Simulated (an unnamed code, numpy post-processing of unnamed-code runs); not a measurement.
# Pisarenko plot of p-type zinc-blende CdS at 300 K: slope, hole mass and Seebeck coefficient at heavy doping

## Problem

A plot of the Seebeck coefficient against the logarithm of the carrier density, the Pisarenko plot, is a common way to obtain a carrier mass from transport data and to estimate |S| at a doping not yet examined. Both uses assume a parabolic band, and the second often extends the line into the range where the carriers become degenerate.

The case here is p-type CdS in the cubic zinc-blende structure, not the more often measured wurtzite form. CdS is hard to dope p-type because native donors compensate the acceptors, so the hole densities below are settings of a calculation, not densities known to be reachable.

|S| was computed from the Boltzmann equation with a constant relaxation time, on PBE bands with spin-orbit coupling. The starting structure came from the Crystallography Open Database. The bands are rigid, every dopant is ionised and phonon drag is left out. Four dopings from 1×10¹⁸ to 3×10¹⁹ cm⁻³ are given; their |S| values stand in the fitting table of part (b). Two heavier dopings are withheld.

| quantity | symbol | value | unit | origin |
| --- | --- | --- | --- | --- |
| temperature | T | 300 | K | setting of the series |
| first withheld doping | n_1^* | 1.0×10²⁰ | cm⁻³ | setting of the series |
| second withheld doping | n_2^* | 3.0×10²⁰ | cm⁻³ | setting of the series |
| ∣S∣ at the lightest fitted doping, 1×10¹⁸ cm⁻³ | ∣S_0∣ | 589.6 | µV/K | computed [1] |

[1] Computed: unnamed-code runs, post-processed, DFT PBE, spin-orbit coupling, plane waves, PAW.

Constants: k_B = 8.6173×10⁻⁵ eV/K; m_0 = 9.1094×10⁻³¹ kg; h = 6.6261×10⁻³⁴ J s; k_B = 1.3806×10⁻²³ J/K.

(a) Derive the non-degenerate law for |S| and its first degeneracy correction.

(b) Fit a straight line to the four points and compare its slope with the universal one.

(c) Find the density-of-states mass.

(d) Predict |S| at the two withheld dopings with the line and with the corrected law, and test the corrected law against the full parabolic band at the heavier one.

## Solution

### (a) From the Boltzmann equation to a straight line

Let E be the hole energy measured from the band edge into the valence band, μ the Fermi level on the same scale and f the Fermi function. Then

|S| = (1/eT) ∫ σ(E)(E − μ)(−∂f/∂E) dE / ∫ σ(E)(−∂f/∂E) dE

The weight σ(E) is the relaxation time multiplied by the density of states and the squared velocity. For a parabolic band and a constant relaxation time it is proportional to E^(3/2). Integration by parts, with η = μ/k_BT, gives

|S| = (k_B/e) [(5/3) F_{3/2}(η)/F_{1/2}(η) − η],  F_j(η) = ∫₀^∞ t^j dt/(exp(t − η) + 1)

Far from degeneracy the first term is 5/2 and η = ln(n/N), where

N = 2(2π m_d k_BT/h²)^(3/2)

|S| = (k_B/e) [5/2 − ln(n/N)]

The slope against ln n is −k_B/e, whatever the mass. Keeping the next order in x = n/N gives η = ln x + x/√8, while the first term becomes (5/2)(1 + x/2^(5/2)). Hence

|S| = (k_B/e) [5/2 − ln x + c x],  c = 5/2^(7/2) − 1/√8 = 0.0884

### (b) The fitted slope

With X = ln(n/10¹⁸ cm⁻³), the least-squares sums are as follows.

Fitted rows, X = ln(n/10¹⁸ cm⁻³); u = X less its mean, w = |S| less its mean; the sums of the last two columns are S_xx and S_xy (computed: unnamed-code runs, post-processed, DFT PBE, spin-orbit coupling, plane waves, PAW):

| n (cm⁻³) | X | ∣S∣ (µV/K) | u | w | u² | u·w |
| --- | --- | --- | --- | --- | --- | --- |
| 1×10¹⁸ | 0.000 | 589.6 | −1.7007 | 144.92 | 2.8924 | −246.47 |
| 3×10¹⁸ | 1.099 | 495.3 | −0.6017 | 50.62 | 0.3620 | −30.46 |
| 1×10¹⁹ | 2.303 | 392.7 | 0.6023 | −51.98 | 0.3628 | −31.31 |
| 3×10¹⁹ | 3.401 | 301.1 | 1.7003 | −143.58 | 2.8910 | −244.13 |
| sum | 6.803 | 1778.7 |  |  | 6.5082 | −552.37 |
| mean | 1.7007 | 444.68 |  |  |  |  |

b = S_xy/S_xx = (−552.37)/6.5082 = −84.87 µV/K

a = 444.68 − (−84.87) × 1.7007 = 589.02 µV/K

Residuals of the line, |S| less (intercept + slope × X) (arithmetic):

| X | ∣S∣ | line | residual |
| --- | --- | --- | --- |
| 0.000 | 589.6 | 589.02 | 0.58 |
| 1.099 | 495.3 | 495.75 | −0.45 |
| 2.303 | 392.7 | 393.56 | −0.86 |
| 3.401 | 301.1 | 300.38 | 0.72 |

The root of the sum of squared residuals over 4 − 2 = 2 is s = 0.95 µV/K. The residuals are positive at both ends and negative between, so they show curvature rather than noise, and s is no error bar for an extrapolation.

The universal slope has the size

k_B/e = 8.6173×10⁻⁵ × 10⁶ = 86.17 µV/K

The fitted line is slightly flatter. Differentiating the corrected law gives a local slope of −(k_B/e)(1 − c x), which at the heaviest fitted doping is already roughly 3 % flatter than the limit. Degeneracy therefore acts in the observed direction and with the right order of size.

### (c) The mass

The limiting law holds best at the lightest fitted doping, so N is taken from that point and not from the fitted intercept:

N = n exp(e|S₀|/k_B − 5/2) = 10¹⁸ × exp(589.6/86.17 − 2.5) = 7.69×10¹⁹ cm⁻³

Solving the definition of N for the mass, with N/2 converted to m⁻³:

m_d = (N/2)^(2/3) h²/(2π k_BT)

m_d = (7.69×10²⁵/2)^(2/3) × (6.6261×10⁻³⁴)²/(2.602×10⁻²⁰) kg

Division by m₀ = 9.1094×10⁻³¹ kg gives m_d = 2.11 m₀. This is one effective mass for all the hole bands together.

Mass that the same recipe gives from each fitted row (a rise at the heaviest rows holds the degeneracy that the recipe omits) (arithmetic):

| n (cm⁻³) | m_d (m₀) |
| --- | --- |
| 1×10¹⁸ | 2.11 |
| 3×10¹⁸ | 2.12 |
| 1×10¹⁹ | 2.13 |
| 3×10¹⁹ | 2.19 |

The recipe omits the term c x, which raises the apparent mass by a fraction (2/3)c x, roughly 2 % at the heaviest row. The table shows a rise of nearly 4 %, so part of it must come from the shape of the bands.

### (d) The withheld dopings

At n₁* = 1.0×10²⁰ cm⁻³, the fitted line gives

|S₁|_line = 589.02 − 84.87 × ln(100) = 198.2 µV/K

With n₁*/N = 1.300, the corrected law gives

|S₁|_corr = 86.17 × (2.5 − 0.2627 + 0.1150) = 202.7 µV/K

At n₂* = 3.0×10²⁰ cm⁻³, the line gives

|S₂|_line = 589.02 − 84.87 × ln(300) = 105 µV/K

With x₂ = 3.0×10²⁰/(7.69×10¹⁹) = 3.90, the corrected law gives

|S₂|_corr = 86.17 × (2.5 − 1.361 + 0.0884 × 3.90) = 128 µV/K

An expansion in x is doubtful at x₂ = 3.90. The full parabolic result needs the root of

(2/√π) F_{1/2}(η₂) = 3.90

Evaluating the integral by quadrature and varying η₂ until the two sides agree gives η₂ = 2.67.

Fermi integrals at that η (arithmetic):

| j | F_j(η) |
| --- | --- |
| 1/2 | 3.453 |
| 3/2 | 8.516 |

|S₂|_par = 86.17 × [(5/3) × 8.516/3.453 − 2.67] = 124 µV/K

### Both ends of the series

Further members of the series, neither fitted nor withheld (lighter or heavier dopings) (computed: unnamed-code runs, post-processed, DFT PBE, spin-orbit coupling, plane waves, PAW):

| n (cm⁻³) | ∣S∣ (µV/K) |
| --- | --- |
| 1×10¹⁷ | 787.8 |
| 1×10²¹ | 66.3 |

From 10¹⁷ to 10¹⁸ cm⁻³ the computed |S| falls by 198.2 µV/K. Divided by ln 10, this agrees with k_B/e to roughly 0.1 %, so the universal slope is present where the holes are dilute.

At the other end, the fitted line reaches zero at X = 589.02/84.87 = 6.94, a doping of roughly 1×10²¹ cm⁻³, where the computed value is still 66.3 µV/K. The corrected law fails there too: it has a minimum at x = 1/c, roughly 11, and then rises with doping. A degenerate parabolic band does neither, since its |S| falls as n^(−2/3).

### Comparison with the full calculation

| quantity | this estimate | held against | unit | estimate less reference |
| --- | --- | --- | --- | --- |
| ∣S∣ at 1×10²⁰ cm⁻³, fitted line | 198.2 | 206.2 (a) | µV/K | −8.0 (−3.9 %) |
| the same, with the degeneracy term | 202.7 | 206.2 (a) | µV/K | −3.5 (−1.7 %) |
| ∣S∣ at 3×10²⁰ cm⁻³, fitted line | 105 | 129 (a) | µV/K | −24.0 (−18.6 %) |
| the same, with the degeneracy term | 128 | 129 (a) | µV/K | −1.0 (−0.8 %) |
| the same, parabolic band with the full integrals | 124 | 129 (a) | µV/K | −5.0 (−3.9 %) |
| size of the slope: k_B/e against the fitted one | 86.17 | 84.87 (b) | µV/K | +1.3 (+1.5 %) |
| density-of-states mass, against the value from the integrated density of states at 300 K | 2.11 | 1.72 (c) | m₀ | +0.390 (+23 %) |

(a) Full calculation of the withheld doping, by unnamed-code runs, post-processed, DFT PBE, spin-orbit coupling, plane waves, PAW.

(b) The fit above.

(c) Full calculation, as in [1].

The references use the same bands and the same constant relaxation time as the fitted points. They test the parabolic formula, not PBE or a real sample.

The line is usable at the first withheld doping and poor at the second. The corrected law improves both, but its near-exact value at the second rests on cancelling errors: the cut-off series lies 4 µV/K above the full parabolic result, which itself lies 5 µV/K below the reference. At the first doping the neglected term, which scales as x², would lower the estimate by only roughly 0.5 µV/K. That would widen the miss slightly, so the miss there comes from the band shape and not from cutting off the series.

The mass shows the same effect more strongly. For dilute holes in any set of bands, |S| = (k_B/e)(⟨E⟩/k_BT − η), where ⟨E⟩ is the mean energy weighted by the conductivity. The N found from |S| therefore exceeds the N found by counting states by a factor exp(⟨E⟩/k_BT − 5/2). Since N varies as m_d^(3/2), the 23 % excess in mass means that ⟨E⟩ is roughly 2.8 k_BT instead of 2.5 k_BT.

Heavy and light holes that share one edge cannot cause this, even if warped, because σ(E) remains proportional to E^(3/2) as long as each band is quadratic in k. A departure on the scale of k_BT is needed. The likely source, argued and not shown, is the split-off band: spin-orbit splitting is small in a sulphide, so this band lies close below the edge and also makes the upper bands non-parabolic.

The Pisarenko mass of 2.11 m₀ is thus a parameter that reproduces |S|, and it should not be used to count states. For |S| itself, the corrected law serves up to n near N; beyond that the full integrals are the sounder choice.

### The next calculation

The next step is to replace the constant relaxation time by computed phonon and impurity scattering rates on the same bands. If the relaxation time varies as E^r, the constant 5/2 becomes 5/2 + r: 2 for acoustic phonons and 4 for ionised impurities. Acoustic scattering alone would lower the dilute |S| by roughly 40 µV/K, while impurity scattering would raise it. At the heavy dopings, where charged acceptors are dense, the expected change is upward. If impurity scattering gains weight with doping, |S| will also fall less steeply than the universal slope.

Wall times in the study that this comes from, which may hold more runs than are used here (unnamed code, CdS, 2 atoms, cutoff 420 eV), all on 2 threads of AMD EPYC 9B45 (Zen 5), shared host:

| run | level | k-mesh | dense mesh | runs | wall time |
| --- | --- | --- | --- | --- | --- |
| cell relaxation | LDA | 8×8×8 | – | 3 | 0.87 to 13 s each |
| relaxation of atoms and states at listed k-points | LDA | 6×6×6 | – | 2 | 1.6 to 1.8 s each |
| SCF | PBE, spin-orbit | 8×8×8 | – | 1 | 1.7 s |
| SCF, dense-mesh levels and bands, from a saved state | PBE, spin-orbit | 8×8×8 | 18×18×18 | 1 | 11 s |
